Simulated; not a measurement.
## Starting-point dependence of the GW gap of SrZrS3 (Pnma)

How much of the starting functional survives in the G0W0 gap of SrZrS3 (Pnma)?

Program: an electronic-structure code. Level of theory: G0W0 on several functionals, plane waves, PAW. Results are calculated unless marked as measured.

Most raw output is cut from this account.

In doubt: masses and optical values from hybrid runs of this build are listed as unsure (steps 3, 4), which bears on the screening that GW takes from such a start.

### Step 1. Set-up

Symmetry: Pnma, No. 62, orthorhombic system. Conventional cell: a = 8.504 Å, b = 3.820 Å, c = 13.917 Å, α = 90.00°, β = 90.00°, γ = 90.00°. Nearest to Sr lie 9 S at 3.03 to 3.75 Å. Nearest to Zr lie 6 S at 2.45 to 2.62 Å. S has 2 Zr at 2.56 Å and 3 Sr at 3.11 to 3.35 Å nearest. S has 1 Zr at 2.45 Å and 4 Sr at 3.03 to 3.08 Å nearest. S has 3 Zr at 2.58 to 2.62 Å and 2 Sr at 3.05 to 3.75 Å nearest. Farther neighbours and most contacts between anions are not listed.

Geometry: measured lattice cell, ions relaxed with LDA; the structure entry is the Materials Project's. The runs that relaxed it are not among those shown. The default PAW set here is soft_2. Its files were made with PBE.

### Step 2. G0W0 on LDA

G0W0 replaces the xc potential by the self-energy, built once from these orbitals. Only a window of levels is corrected, while the sums run over the empty bands that the input names.

This step: G0W0 on LDA, plane waves, PAW.

The input, input.yaml:

```yaml
crystal:
  lattice:
    - [8.504, 0.0, 0.0]
    - [0.0, 3.82, 0.0]
    - [0.0, 0.0, 13.917]
  atoms:
    - { symbol: Sr, position: [0.0639569383, 0.25, 0.1809669861] }
    - { symbol: Sr, position: [0.9360430617, 0.75, 0.8190330139] }
    - { symbol: Sr, position: [0.5639569383, 0.25, 0.3190330139] }
    - { symbol: Sr, position: [0.4360430617, 0.75, 0.6809669861] }
    - { symbol: Zr, position: [0.6733195468, 0.75, 0.0554089213] }
    - { symbol: Zr, position: [0.1733195468, 0.75, 0.4445910787] }
    - { symbol: Zr, position: [0.8266804532, 0.25, 0.5554089213] }
    - { symbol: Zr, position: [0.3266804532, 0.25, 0.9445910787] }
    - { symbol: S, position: [0.6626736242, 0.75, 0.4842720432] }
    - { symbol: S, position: [0.2073510717, 0.25, 0.7845789962] }
    - { symbol: S, position: [0.4866046753, 0.25, 0.1053468256] }
    - { symbol: S, position: [0.9866046753, 0.25, 0.3946531744] }
    - { symbol: S, position: [0.3373263758, 0.25, 0.5157279568] }
    - { symbol: S, position: [0.0133953247, 0.75, 0.6053468256] }
    - { symbol: S, position: [0.1626736242, 0.75, 0.0157279568] }
    - { symbol: S, position: [0.7073510717, 0.25, 0.7154210038] }
    - { symbol: S, position: [0.2926489283, 0.75, 0.2845789962] }
    - { symbol: S, position: [0.7926489283, 0.75, 0.2154210038] }
    - { symbol: S, position: [0.8373263758, 0.25, 0.9842720432] }
    - { symbol: S, position: [0.5133953247, 0.75, 0.8946531744] }
kpoints:
  mp_grid: { grid: [2, 4, 2] }
hamiltonian:
  xc: lda
scf:
  occupations: { method: fixed }
gw:
  n_empty_bands: 627
  ecut_chi: 72
  qp_bands: [v2, c2]
  qp_kpoints: band_edges
  screening: { model: contour_deformation }
```

Launch:

```
dft run input.yaml --threads 32 --pin off --max-ram 129024MiB --backend cuda --events-out ev --progress --plain --runs-dir out --devices 1 --max-vram 157GiB  # rebuilt from the run's record
```

Elapsed: 18 s, on 1 × NVIDIA GB200 with 32 threads of Arm Neoverse V2, shared host; peak memory 3.8 GiB.

Numbers from this step:

| Item | Value |
| --- | --- |
| bands summed | 707 |
| RPA ε∞ on this mesh (eigenvalues) | 7.171, 7.464, 10.57 |
| plane waves in the screening matrix | 641 |
| q-points in the mesh | 16 |
| G0W0 gap on the mesh | 1.222 eV |
| k of the valence top | 0, 0, 0 |
| k of the conduction bottom | 0, 0, 0 |
| starting gap on the mesh | 0.3730 eV |
| Z at the valence top | 0.7440 |
| Z at the conduction bottom | 0.7640 |
| least direct G0W0 gap on the computed points | 1.222 eV |

The gap on the mesh goes from 0.37 eV to 1.22 eV, a correction of +0.85 eV. Between the two edge states, bare exchange in place of the xc potential would open the gap by 6.86 eV, and correlation takes back 6.01 eV.

### Step 3. G0W0 on HSE06

The same correction from a different start measures what one shot leaves open.

This step: G0W0 on HSE06, plane waves, PAW.

input.yaml, as its differences from that of step 2:

```diff
@@ -29,3 +29,3 @@
 hamiltonian:
-  xc: lda
+  xc: hse06
 scf:
```

Elapsed: 73 s, on 1 × NVIDIA GB200 with 32 threads; peak memory 4.6 GiB; 4.6 min of CPU time.

Numbers from this step:

| Property | Result |
| --- | --- |
| bands summed | 707 |
| RPA ε∞ on this mesh (eigenvalues) | 5.255, 5.337, 6.695 |
| plane waves in the screening matrix | 641 |
| q-points in the mesh | 16 |
| G0W0 gap on the mesh | 1.570 eV |
| k of the valence top | 0, 0, 0 |
| k of the conduction bottom | 0, 0, 0 |
| starting gap on the mesh | 1.300 eV |
| Z at the valence top | 0.7823 |
| Z at the conduction bottom | 0.7999 |
| least direct G0W0 gap on the computed points | 1.570 eV |

Against the run with 2×4×2 mesh, 627 empty bands, screening to 72 eV on LDA, the gap moves by +0.35 eV, while the start moved by +0.93 eV.

### Step 4. G0W0 on PBE0

This step: G0W0 on PBE0, plane waves, PAW.

input.yaml, as its differences from that of step 3:

```diff
@@ -29,3 +29,3 @@
 hamiltonian:
-  xc: hse06
+  xc: pbe0
 scf:
```

Run time: 73 s. Hardware: 1 × NVIDIA GB200 with 32 threads; peak memory 4.7 GiB.

This step gave:

```yaml
bands_summed: 707
rpa_eps_infinity_on_this_mesh_eigenvalues: 4.810, 4.851, 5.890
plane_waves_in_the_screening_matrix: 641
g0w0_gap_on_the_mesh: 1.756 eV
k_of_the_valence_top: 0, 0, 0
k_of_the_conduction_bottom: 0, 0, 0
starting_gap_on_the_mesh: 1.987 eV
least_direct_g0w0_gap_on_the_computed_points: 1.756 eV
```

Against the run with 2×4×2 mesh, 627 empty bands, screening to 72 eV on HSE06, the gap moves by +0.19 eV, while the start moved by +0.69 eV.

### Step 5. The starts together

All on the 2×4×2 mesh with 627 empty bands and screening to 72 eV. Times are wall times on 1 × NVIDIA GB200 with 32 threads of Arm Neoverse V2, shared host, good to a factor of about two.

| start | starting gap (eV) | shift (eV) | G0W0 gap (eV) | RPA ε∞ (harmonic mean) | Z (valence, conduction) | time |
| --- | --- | --- | --- | --- | --- | --- |
| LDA | 0.37 | +0.85 | 1.22 | 8.15 | 0.74, 0.76 | 18 s |
| HSE06 | 1.30 | +0.27 | 1.57 | 5.69 | 0.78, 0.80 | 73 s |
| PBE0 | 1.99 | −0.23 | 1.76 | 5.14 | 0.80, 0.81 | 73 s |

The parts of the quasiparticle energy at the two band edges (eV; QP = start + Σx + Σc − Vxc):

| run | edge | start | Σx | Σc | Vxc | Z | QP |
| --- | --- | --- | --- | --- | --- | --- | --- |
| LDA | valence top | 7.93 | -18.03 | 1.92 | -16.02 | 0.74 | 7.85 |
| LDA | conduction bottom | 8.30 | -8.65 | -4.09 | -13.50 | 0.76 | 9.07 |
| HSE06 | valence top | 7.64 | -18.20 | 1.93 | -16.36 | 0.78 | 7.73 |
| HSE06 | conduction bottom | 8.94 | -8.20 | -3.94 | -12.50 | 0.80 | 9.30 |
| PBE0 | valence top | 7.29 | -18.22 | 1.85 | -16.72 | 0.80 | 7.64 |
| PBE0 | conduction bottom | 9.28 | -8.16 | -3.83 | -12.11 | 0.81 | 9.40 |

For a hybrid start, Vxc holds its share of exact exchange.

### Step 6. Outcome

- G0W0@LDA: 1.22 eV (start 0.37 eV)
- G0W0@HSE06: 1.57 eV (start 1.30 eV)
- G0W0@PBE0: 1.76 eV (start 1.99 eV)
- known limits: not at the basis limit; no spin-orbit coupling; coarse k mesh

What this shows: The starting gaps span 1.61 eV and the G0W0 gaps 0.53 eV. Between LDA and PBE0, 0.53 eV of the 1.61 eV survives, 33 %. On PBE0 the correction is negative: that start lies above its own G0W0 value. The smallest correction, −0.23 eV, is on PBE0, the start nearest to reproducing itself, though another is as near within the errors. Bands and cutoff are finite, so the gap is not at the basis limit. The miss can reach some tenths of an eV and take either sign; the mesh is an error of its own. The 2×4×2 mesh is coarse for this cell (its supercell is 15 Å along the shortest edge). The RPA ε∞ on it, from the LDA start, is 7.17, 7.46 and 10.57; such meshes misread the long-range screening, most where the gap is narrow. The program warns that the mesh is coarse for exact exchange, which bears on the hybrid start's gap. The many-body steps are scalar-relativistic: spin-orbit coupling is not in them.

[Paths, hosts, dates, memory and timing lines, banners, echoed tables and standing remarks are left out of the program output.]

[Logs are printed without paths, hosts, clocks, repeated set-up lines and the standing remarks that a program may print on its own settings, such as how far it seeks lower states.]

[Runs of the session that timed out or met a known fault of the program may be left out.]

[Cells called generated may have been cut or substituted from an entry of the Crystallography Open Database or the Materials Project.]

[Hosts, paths, dates, database ids (printed as entryN), source tags and the programs' standing remarks are cut or masked in the printed files.]
